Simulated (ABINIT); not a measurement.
# Ta (Im-3m): electron-phonon coupling, part 2 of 2

How strong is the electron-phonon coupling in Ta (Im-3m)?

ABINIT 10.8.3; DFT LDA, scalar-relativistic, plane waves, PseudoDojo norm-conserving pseudopotentials.

So far, electron-phonon coupling constant: step 10 (electron-phonon sums) 0.907. Also logarithmic mean frequency weighted by the coupling (K): step 10 168. The relaxed cell has a = 3.243 Å (conventional setting).

### Step 11. Coupling on the Fermi surface (continued)

Couplings of single modes at the solved wavevectors; frequencies and widths converted from Hartree. Mode couplings:

```
  q (fractions)  mode  frequency (cm⁻¹)  lambda  linewidth (GHz)
       0.25 0 0     1              68.1  0.3203            21.96
       0.25 0 0     2              74.4  0.2021            16.55
       0.25 0 0     3             117.4  0.2786            56.87
        0.5 0 0     1             101.6  0.3248            49.65
        0.5 0 0     2             144.8  0.1863            57.84
        0.5 0 0     3             154.2   0.609            214.2
    0.25 0.25 0     1              99.8  0.3142            46.33
    0.25 0.25 0     2             109.3  0.3457            61.08
    0.25 0.25 0     3             159.5   0.144            54.23
 0.25 0.25 0.25     1             134.5  0.3492            93.47
 0.25 0.25 0.25     2             134.5  0.3492            93.47
 0.25 0.25 0.25     3             134.5  0.3492            93.47
-0.25 0.25 0.25     1             104.1  0.4022            64.43
-0.25 0.25 0.25     2             104.1  0.4022            64.43
-0.25 0.25 0.25     3             152.5  0.2434            83.76
   0.5 0.5 0.25     1             120.3  0.4531            97.09
   0.5 0.5 0.25     2             155.4  0.2447            87.43
   0.5 0.5 0.25     3               159  0.0791             29.6
    0.5 0.5 0.5     1             175.6  0.0699            31.93
    0.5 0.5 0.5     2             175.6  0.0699            31.93
    0.5 0.5 0.5     3             175.6  0.0699            31.93
```

ω_log is not in the output file: it is worked out here from the mode couplings with the weights of the stars. The run also writes an interpolated α²F; it is smeared by 3 meV, which distorts soft spectra, and is not used here.

λ sums to 0.84 on the q mesh, where the acoustic modes at Γ count as zero, against 0.91 by tetrahedra; the strongest single coupling, 0.61, is that of mode 3 at q = (0.5 0 0).

### Step 12. Electron-phonon sums

The same sum with Gaussians of 0.27 eV shows how far λ hangs on the way of summing.

eph.abi

```
# electron-phonon driver
optdriver 7
eph_task 1
getwfk_filepath "nscfo_WFK"
getddb_filepath "all_DDB"
getdvdb_filepath "all_DVDB"
ddb_ngqpt 4 4 4
eph_intmeth 1
eph_fsmear 0.01
eph_fsewin 0.15
symdynmat 0
dipdip 0
dipquad 0
quadquad 0
ph_ngqpt 12 12 12
ph_nqshift 1
ph_qshift 0.0 0.0 0.0
ph_intmeth 1
ph_smear 3.0 meV
ph_ndivsm 8
ph_nqpath 6
ph_qpath 
    0.0 0.0 0.0
    0.5 -0.5 0.5
    0.0 0.0 0.5
    0.0 0.0 0.0
    0.25 0.25 0.25
    0.5 -0.5 0.5
prtphdos 0

# basis, mesh and filling
ecut 25.0
ngkpt 24 24 24
nshiftk 1
shiftk 0.0 0.0 0.0
istwfk *1
occopt 7
tsmear 0.01
nband 12
nstep 100
diemac 1000000.0
prtebands 0
prtgsr 0

# cell and atoms
acell 3*1.0 Angstrom
rprim 
    -1.621580444 1.621580444 1.621580444
    1.621580444 -1.621580444 1.621580444
    1.621580444 1.621580444 -1.621580444
ntypat 1
znucl 73
natom 1
typat 1
xred 
    0.0 0.0 0.0
pp_dirpath "./pseudo"
pseudos "Ta.upf"
```

Launch:

```sh
$ OMP_NUM_THREADS=1 mpirun -n 4 abinit eph.abi > eph.log
```

The job ended after 3.2 min (4 MPI ranks of Intel Xeon Platinum 8375C at 2.90GHz (Ice Lake), shared host; 13 min of CPU time).

Read from the output:

- electron-phonon coupling constant: 0.9041
- logarithmic mean frequency weighted by the coupling: 164.4 K

Couplings of single modes at the solved wavevectors; frequencies and widths converted from Hartree. Mode couplings:

```
  q (fractions)  mode  frequency (cm⁻¹)  lambda  linewidth (GHz)
       0.25 0 0     1              68.1  0.3176            21.77
       0.25 0 0     2              74.4  0.2497            20.45
       0.25 0 0     3             117.4  0.2767            56.47
        0.5 0 0     1             101.6  0.3646            55.74
        0.5 0 0     2             144.8  0.1822            56.55
        0.5 0 0     3             154.2  0.5555            195.4
    0.25 0.25 0     1              99.8  0.3681            54.28
    0.25 0.25 0     2             109.3  0.3862            68.23
    0.25 0.25 0     3             159.5   0.187            70.39
 0.25 0.25 0.25     1             134.5  0.4078            109.1
 0.25 0.25 0.25     2             134.5  0.4078            109.1
 0.25 0.25 0.25     3             134.5  0.4078            109.1
-0.25 0.25 0.25     1             104.1  0.3753            60.13
-0.25 0.25 0.25     2             104.1  0.3753            60.13
-0.25 0.25 0.25     3             152.5  0.2247            77.32
   0.5 0.5 0.25     1             120.3  0.4213            90.29
   0.5 0.5 0.25     2             155.4  0.3007            107.5
   0.5 0.5 0.25     3               159  0.1017            38.04
    0.5 0.5 0.5     1             175.6  0.1146            52.29
    0.5 0.5 0.5     2             175.6  0.1146            52.29
    0.5 0.5 0.5     3             175.6  0.1146            52.29
```

ω_log is not in the output file: it is worked out here from the mode couplings with the weights of the stars. The run also writes an interpolated α²F; it is smeared by 3 meV, which distorts soft spectra, and is not used here.

λ sums to 0.90 on the q mesh, where the acoustic modes at Γ count as zero, against 0.91 by tetrahedra; the strongest single coupling, 0.56, is that of mode 3 at q = (0.5 0 0).

### Step 13. The ways of summing compared

On a dense enough mesh, tetrahedra and narrow Gaussians give the same coupling.

λ by way of summing:

```
Fermi-surface sums  lambda (q mesh)  ω_log (K)  CPU time (s)
        tetrahedra            0.907      167.9         502.1
 Gaussian 0.005 Ha           0.8366        164         763.4
  Gaussian 0.01 Ha           0.9041      164.4         763.4
```

An estimate of Tc was made after this but is left out: it hangs exponentially on λ, which these sums or this cell don't settle.

On the q mesh λ spans 0.84 to 0.91, so the totals agree within 8 %; the q mesh is not tested by this.

### Step 14. Outcome

```json
{"space group after relaxation": "Im-3m", "volume per atom": "17.1 Å³", "q mesh": "4×4×4", "lowest mode on the q mesh (acoustic ones at the zone centre apart)": "68.2 cm⁻¹", "zero-point energy per atom": "22.3 meV", "heat capacity at 300 K": "24.2 J/(mol atoms K)", "vibrational entropy at 300 K": "40.4 J/(mol atoms K)", "electron-phonon coupling constant": "0.907", "logarithmic mean frequency weighted by the coupling": "167.9 K", "density of states at the Fermi level": "1.27 states/eV/cell", "imaginary modes on the q mesh": "none"}
```

The electron-phonon coupling of Ta (Im-3m) is intermediate, λ = 0.91 with ω_log = 168 K; the meshes were not tested. Ta (Im-3m) is dynamically stable on the 4×4×4 mesh; its spectrum reaches 176 cm⁻¹. The base run prints -0.59 GPa, mostly the error of a finite basis; the relaxation, with a smoothed and higher cutoff, had brought the cell to rest. These are harmonic frequencies at zero temperature: anharmonic shifts and linewidths and thermal expansion are left out. Spin-orbit coupling is left out, which can matter for the heavy elements here. In a metal the frequencies hang on the k mesh and the smearing, most of all near Kohn anomalies. The relaxed cell is 5 % smaller in volume than the measured one, and all results belong to that cell.

[Host names and launcher messages were left out of these logs when they were recorded.]

[Logs are printed without paths, hosts, clocks, repeated set-up lines and the standing remarks that a program may print on its own settings, such as how far it seeks lower states.]

[Hosts, paths, dates, database ids (printed as entryN), source tags and the programs' standing remarks are cut or masked in the printed files.]
